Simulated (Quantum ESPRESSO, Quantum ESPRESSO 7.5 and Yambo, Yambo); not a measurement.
## PbS (Galena): G0W0 on several meshes in Yambo

Aim: the GW shift of PbS (Galena) against the k mesh.

Method: PBE and many-body steps on it, plane waves, in Quantum ESPRESSO 7.5 and Yambo 5.3.0.

The database entry behind the starting cell differs from later determinations by our own check (about 0.1 % short), so it need not match the best structure at ambient conditions.

## Step 1: Starting point

It takes space group Fm-3m (No. 225, cubic). The conventional cell has a = 5.931 Å, b = 5.931 Å, c = 5.931 Å, α = 90.00°, β = 90.00°, γ = 90.00°. Nearest to Pb lie 6 S at 2.97 Å. Nearest to S lie 6 Pb at 2.97 Å. Farther neighbours and most contacts between anions are not listed.

As a file:

```cif
data_structure
_symmetry_space_group_name_H-M 'Fm-3m'
_symmetry_Int_Tables_number 225
_cell_length_a 5.9315
_cell_length_b 5.9315
_cell_length_c 5.9315
_cell_angle_alpha 90.000
_cell_angle_beta 90.000
_cell_angle_gamma 90.000
_cell_volume 208.69
loop_
_atom_site_label
_atom_site_type_symbol
_atom_site_symmetry_multiplicity
_atom_site_Wyckoff_symbol
_atom_site_fract_x
_atom_site_fract_y
_atom_site_fract_z
_atom_site_occupancy
Pb1 Pb 4 a 0.00000 0.00000 0.00000 1
S1 S 4 b 0.50000 0.00000 0.00000 1
```

The cell and positions come from the Crystallography Open Database and are kept as given unless a step says otherwise. Spin-orbit coupling is left out unless a step names it.

## Step 2: Empty states on the mesh, 2×2×2 mesh, 132 bands

This step: Quantum ESPRESSO 7.5; DFT, PBE, plane waves, norm-conserving pseudopotentials.

The sums over transitions need many empty states on a uniform mesh; this step solves for them.

Input file pw.in:

```
&control
  calculation = 'nscf'
  prefix = 'x'
  outdir = 'o'
  pseudo_dir = 'pseudo'
/
&system
  ibrav = 0
  nat = 2
  ntyp = 2
  ecutwfc = 76.0
  nbnd = 132
  force_symmorphic = .true.
/
&electrons
  conv_thr = 1e-9
  electron_maxstep = 80
  diago_full_acc = .true.
  diago_thr_init = 5e-6
/
ATOMIC_SPECIES
  Pb 207.2 Pb.upf
  S 32.06 S.upf
CELL_PARAMETERS angstrom
  0.0000000000 2.9657500000 2.9657500000
  2.9657500000 -0.0000000000 2.9657500000
  2.9657500000 2.9657500000 0.0000000000
ATOMIC_POSITIONS crystal
  Pb 0.0000000000 0.0000000000 0.0000000000
  S 0.5000000000 0.5000000000 0.5000000000
K_POINTS automatic
  2 2 2 0 0 0
```

Started as:

```
$ OMP_NUM_THREADS=1 mpirun -n 4 pw.x -nk 4 -in pw.in > pw.out
```

What it wrote:

```text
Program PWSCF v.7.5 starts

     This program is part of the open-source Quantum ESPRESSO suite
     for quantum simulation of materials; please cite
         "P. Giannozzi et al., J. Phys.:Condens. Matter 21 395502 (2009);
         "P. Giannozzi et al., J. Phys.:Condens. Matter 29 465901 (2017);
         "P. Giannozzi et al., J. Chem. Phys. 152 154105 (2020);
     in publications or presentations arising from this work. More details at

     Atomic positions and unit cell read from directory:
     o/x.save/

     Message from routine setup:
[...]
98.6475  99.3227  99.3227  99.9453

          k =-0.7071 0.0000 0.0000 (  3940 PWs)   bands (ev):

[...]
63.2005  65.5408  65.5408  65.7599  66.2308  67.1825  67.7594  67.7594
     [... 5 further rows ...]
    92.3210  93.1201  93.1201  93.3259  93.3259  94.2017  94.3853  94.8173
    96.5323  97.8020  98.4229  98.4230

     highest occupied, lowest unoccupied level (ev):     9.9081   10.2763

     XML data file, pseudopotentials, collected wavefunctions

=------------------------------------------------------------------------------=
   JOB DONE.
=------------------------------------------------------------------------------=
```

Elapsed: 5.4 s, on 4 MPI ranks of Arm Neoverse V1, shared host; peak memory 0.31 GiB.

This step gave:

| Quantity | Value |
| --- | --- |
| gap | 0.3682 eV |
| k of the valence top | 0, 0, -0.5 |
| k of the conduction bottom | 0, 0, -0.5 |
| least direct gap | 0.3682 eV |
| k points computed | 3 |
| lowest point of the top converged band, above the valence top | 88.5149 eV |

On this mesh the gap is 0.368 eV.

The density comes from a self-consistent run that is not shown.

## Step 3: Conversion and set-up

This step: Yambo 5.3.0; conversion and set-up on PBE, plane waves, norm-conserving pseudopotentials.

The states are converted to the many-body program's format and the q mesh is built.

Started as:

```
$ (cd o/x.save; p2y > p2y.log; mv SAVE ../..); yambo > setup.log
```

What it wrote:

```text
 Yambo, version 5.3.0

 [02] CORE Variables Setup
 =========================

  [02.01] Unit cells
  ==================

  Cell kind             :  FCC
  Atoms in the cell     :  Pb  S
  number of Pb atoms    :  1
  number of S  atoms    :  1

  List of atomic masses
  Mass of Pb    :  207.2000
  Mass of S     :  32.06000

  List of atomic coordinates    : [cc]
  Pb1       :  0.000000  0.000000  0.000000  order 1
  S1       :  5.604455  5.604455  5.604455  order 2

  Alat factors          :  5.604455  5.604455  5.604455 [a.u.]
  Direct lattice volume :  352.0710 [a.u.]
[...]
0.000000  0.000000  0.000000  0.000000  0.000000  0.000000  0.000000  0.000000

 [03] Transferred momenta grid and indexing
 ==========================================

 IBZ Q-points                                      :  3
 BZ  Q-points                                      :   8

 K/Q-points units:
 rlu = crystal or reduced units; cc = cartesian coordinates; iku = interal k-units

 Q [1]          [rlu]:  0.000000  0.000000  0.000000
 Q [2]          [rlu]: -0.86205E-17 -0.86205E-17 -0.50000
 Q [3]          [rlu]: -0.16572E-16 -0.50000     -0.50000

  [03.01] X indexes
  =================

   [03.01.01] Sigma indexes
   ========================

 [06] Game Over & Game summary
```

## Step 4: 2×2×2

Now the one-shot GW correction: screening in the RPA, then the self-energy of the levels asked for.

This step: G0W0 on PBE, plane waves, norm-conserving pseudopotentials.

Input file gw13.in:

```
HF_and_locXC
gw0
dyson
ppa
em1d
rim_cut
RandQpts= 1000000
RandGvec= 1 RL
EXXRLvcs= 76 Ry
VXCRLvcs= 304 Ry
Chimod= "HARTREE"
% BndsRnXp
 1 | 132 |
%
NGsBlkXp= 15.5 Ry
% LongDrXp
 1 | 1 | 1 |
%
% GbndRnge
 1 | 132 |
%
DysSolver= "n"
ExtendOut
PPAPntXp= 27.21138 eV
% QPkrange
 2 | 2 | 13 | 16 |
 1 | 1 | 13 | 16 |
%
```

Started as:

```
$ OMP_NUM_THREADS=1 mpirun -n 4 yambo -F gw13.in -J gw13 -C gw13 > gw13.log
```

What it wrote:

```text
 Yambo, version 5.3.0

 [02] CORE Variables Setup
 =========================

  [... cell, symmetries and grids as in the set-up ...]

  [02.05] Energies & Occupations
  ==============================

  [X] === General ===
  [X] Electronic Temperature                        :  0.000000  0.000000 [eV K]
  [X] Bosonic    Temperature                        :  0.000000  0.000000 [eV K]
  [X] Finite Temperature mode                       : no
  [X] El. density                                   :  0.53669E+24 [cm-3]
  [X] Fermi Level                                   :  9.908065 [eV]

  [X] === Gaps and Widths ===
  [X] Conduction Band Min                           :  0.368214 [eV]
  [X] Valence Band Max                              :  0.000000 [eV]
  [X] Filled Bands                                  :  14
  [X] Empty Bands                                   :   15  132
  [X] Direct Gap                                    :  0.368214 [eV]
  [X] Direct Gap localized at k                     :  2
  [X] Indirect Gap                                  :  0.368214 [eV]
  [X] Indirect Gap between kpts                     :  2  2
  [X] Last valence band width                       :  3.438853 [eV]
  [X] 1st conduction band width                     :  4.848504 [eV]

 [03] Transferred momenta grid and indexing
 ==========================================

 IBZ Q-points                                      :  3
 BZ  Q-points                                      :   8

 K/Q-points units:
 rlu = crystal or reduced units; cc = cartesian coordinates; iku = interal k-units

 Q [1]          [rlu]:  0.000000  0.000000  0.000000
 Q [2]          [rlu]: -0.86205E-17 -0.86205E-17 -0.50000
 Q [3]          [rlu]: -0.16572E-16 -0.50000     -0.50000

 [04] Coloumb potential Random Integration (RIM)
 ===============================================

  [04.01] RIM initialization
  ==========================

  * Diagonal components only detected *

  8 x (sBL volume)        :  0.704546 [a.u.]
  sBZ random points       :  1000000
  Points outside the sBZ  :   7996195
  RL volume               :  0.704546 [a.u.]
  Integrated volume       :  0.704881 [a.u.]

  [04.02] RIM integrals
  =====================

  Gamma point sphere radius             :  0.161406 [a.u.]
  Points outside the sphere             :   799659
  [Int_sBZ(q=0) 1/q^2]*(Vol_sBZ)^(-1/3) =:  7.764404
                                 should be <:  7.795600

  Summary of Coulomb integrals for non-metallic bands |Q|[au] RIM/Bare

  Q [1] 0.100000E-4 0.995998 * Q [2] 0.485453 1.063913
  Q [3] 0.560553 1.063520

 [05] Dipoles
 ============

  [05.01] Setup: observables and procedures
  =========================================

 [06] Dynamic Dielectric Matrix (PPA)
 ====================================

 [WR./gw13//ndb.pp]--------------------------------------------------------------
  Brillouin Zone Q/K grids (IBZ/BZ)                :   3   8   3   8
  RL vectors                                       :   4693 [WF]
  Coulomb cutoff potential                         : none
  Electronic Temperature                           :  0.000000 [K]
  Bosonic    Temperature                           :  0.000000 [K]
  PPA    diel. fun.  energies                      : Perdew, Burke & Ernzerhof(X)+Perdew, Burke & Ernzerhof(C)
  wavefunctions                                    : Perdew, Burke & Ernzerhof(X)+Perdew, Burke & Ernzerhof(C)
  Global Gauge                                     : length
  X matrix size                                    :   387
  X band range                                     :    1  132
  X e/h energy range                               : -1.000000 -1.000000 [eV]
  X Time ordering                                  : R
  X Hxc Kernel                                     : HARTREE
  X Drude frequency                                :  0.000000  0.000000
  X poles                                          :  100.0000 [o/o]
  RL vectors in the sum                            :   4693
  [r,Vnl] included                                 : yes
  Field direction                                  :  0.577350E-5  0.577350E-5  0.577350E-5
  BZ energy Double Grid                            : no
  BZ energy DbGd points                            : 0
  BZ Q point size factor                           : -1.000000
  X Optical Averaged directions                    : none

 [07] Local Exchange-Correlation + Non-Local Fock
 ================================================

 [VXC] Plane waves :  31283
 [EXS] Plane waves :   3943

 QP @ state[ 1 ] K range:  1  2
 QP @ state[ 1 ] b range:  13  16

 [xc] Functional : Perdew, Burke & Ernzerhof(X)+Perdew, Burke & Ernzerhof(C)
 [xc] LIBXC used to calculate xc functional
  PP Number of Atomic Species                      :  2
  NLCC RL compoments                               :  31283
  PP Number of Atomic Species                      :  2
  NLCC RL compoments                               :  31283

 [xc] E_xc :  -18.23643 [Ha]
      E_xc :  -36.47286 [Ry]

  Local XC kind (lXC) : Perdew, Burke & Ernzerhof(X)+Perdew, Burke & Ernzerhof(C)
  Non-Local XC kind (nlXC) : Hartree-Fock

  Corrections @ K [1] :  [eV]
 <13|nlXC|13> = -15.96695 -0.55566E-17 <13|lXC|13> = -12.77496  0.37763E-15
 <14|nlXC|14> = -15.96695 -0.68780E-17 <14|lXC|14> = -12.77496 -0.99032E-20
 <15|nlXC|15> = -6.690894 -0.16506E-17 <15|lXC|15> = -11.89051 -0.37750E-15
 <16|nlXC|16> = -6.690894  0.57154E-17 <16|lXC|16> = -11.89051 -0.18882E-15

  Corrections @ K [2] :  [eV]
 <13|nlXC|13> = -16.35985 -0.66300E-17 <13|lXC|13> = -13.18483 -0.18881E-15
 <14|nlXC|14> = -15.92228  0.48204E-18 <14|lXC|14> = -14.05451  0.32814E-16
 <15|nlXC|15> = -5.756271 -0.46712E-17 <15|lXC|15> = -9.794329  0.16522E-15
 <16|nlXC|16> = -6.437482 -0.17787E-17 <16|lXC|16> = -10.80326  0.22247E-15

 [08] Dyson equation: Newton solver
 ==================================

  [08.01] G0W0 (W PPA)
  ====================

  [  GW  ] Bands range     :    1  132
  [GW/PPA] G damping       :  0.100000 [eV]

  QP @ state[ 1 ] K range:  1  2
  QP @ state[ 1 ] b range:  13  16

   Sc/G bands                                       :    1  132
   Sc/G damping                                     :  0.100000 ev
   Sc bands terminator                              : no
   Sx RL components                                 :   3943

   QP @ state[ 1 ] K range                          :  1  2
   QP @ state[ 1 ] b range                          :  13  16
   GF energies kind                                 : Perdew, Burke & Ernzerhof(X)+Perdew, Burke & Ernzerhof(C)
   GF WF`s kind                                     : Perdew, Burke & Ernzerhof(X)+Perdew, Burke & Ernzerhof(C)
   Xs energies kind                                 : Perdew, Burke & Ernzerhof(X)+Perdew, Burke & Ernzerhof(C)
   Xs WF`s kind                                     : Perdew, Burke & Ernzerhof(X)+Perdew, Burke & Ernzerhof(C)

 [11] Game Over & Game summary
```

This step gave:

```
G0W0 gap on the points computed              : 0.7448 eV
starting gap on the mesh                     : 0.3682 eV
k of the valence top                         : 0, 0, -0.5
k of the conduction bottom                   : 0, 0, -0.5
least direct G0W0 gap on the computed points : 0.7448 eV
Z at the valence top                         : 0.8017
Z at the conduction bottom                   : 0.8248
```

The gap on the mesh goes from 0.37 eV to 0.74 eV, a correction of +0.38 eV.

## Step 5: Empty states on the mesh, 6×6×6 mesh, 132 bands

This step: Quantum ESPRESSO 7.5; DFT, PBE, plane waves, norm-conserving pseudopotentials.

pw.in, as its differences from that of step 2:

```diff
@@ -31,2 +31,2 @@
 K_POINTS automatic
-  2 2 2 0 0 0
+  6 6 6 0 0 0
```

Started as:

```
$ OMP_NUM_THREADS=1 mpirun -n 4 pw.x -nk 4 -in pw.in > pw.out
```

What it wrote:

```text
[banner, memory and clock lines left out]
Program PWSCF v.7.5 starts

     Atomic positions and unit cell read from directory:
     o/x.save/

     Message from routine setup:
     using ibrav=0 with symmetry is DISCOURAGED, use correct ibrav instead

     G-vector sticks info

     bravais-lattice index     =            0
     lattice parameter (alat)  =       7.9259  a.u.
     unit-cell volume          =     352.0710 (a.u.)^3
     number of atoms/cell      =            2
     number of atomic types    =            2
     number of electrons       =        28.00
[...]
[... 5 further rows ...]
[...]
96.3032  96.3032  96.6434  97.1717

          k = 0.2357 0.2357-0.2357 (  3897 PWs)   bands (ev):

[...]
63.2217  63.4217  64.4610  64.4610  66.3055  66.3055  67.1673  68.6230
     [... 5 further rows ...]
    94.1312  94.1312  94.7833  94.7833  95.0270  95.5631  96.6041  96.6041
    97.7184  98.7969  98.7969  99.5123

          k =-0.3536-0.3536 0.3536 (  3906 PWs)   bands (ev):

     [... further k-points ...]

     highest occupied, lowest unoccupied level (ev):     9.9081   10.2763

     XML data file, pseudopotentials, collected wavefunctions
```

It took 20 s on 4 MPI ranks; peak memory 0.36 GiB; 79 s of CPU time.

This step gave:

* gap: 0.3682 eV
* k of the valence top: 0, 0, -0.5
* k of the conduction bottom: 0, 0, -0.5
* least direct gap: 0.3682 eV
* k points computed: 16
* lowest point of the top converged band, above the valence top: 87.2636 eV

On this mesh the gap is 0.368 eV.

(Continued in part 2 of 2.)

[Paths, hosts, dates, memory and timing lines, banners, echoed tables and standing remarks are left out of the program output.]

[Logs are printed without paths, hosts, clocks, repeated set-up lines and the standing remarks that a program may print on its own settings, such as how far it seeks lower states.]

[Runs of the session that timed out or met a known fault of the program may be left out.]

[Hosts, paths, dates, database ids (printed as entryN), source tags and the programs' standing remarks are cut or masked in the printed files.]
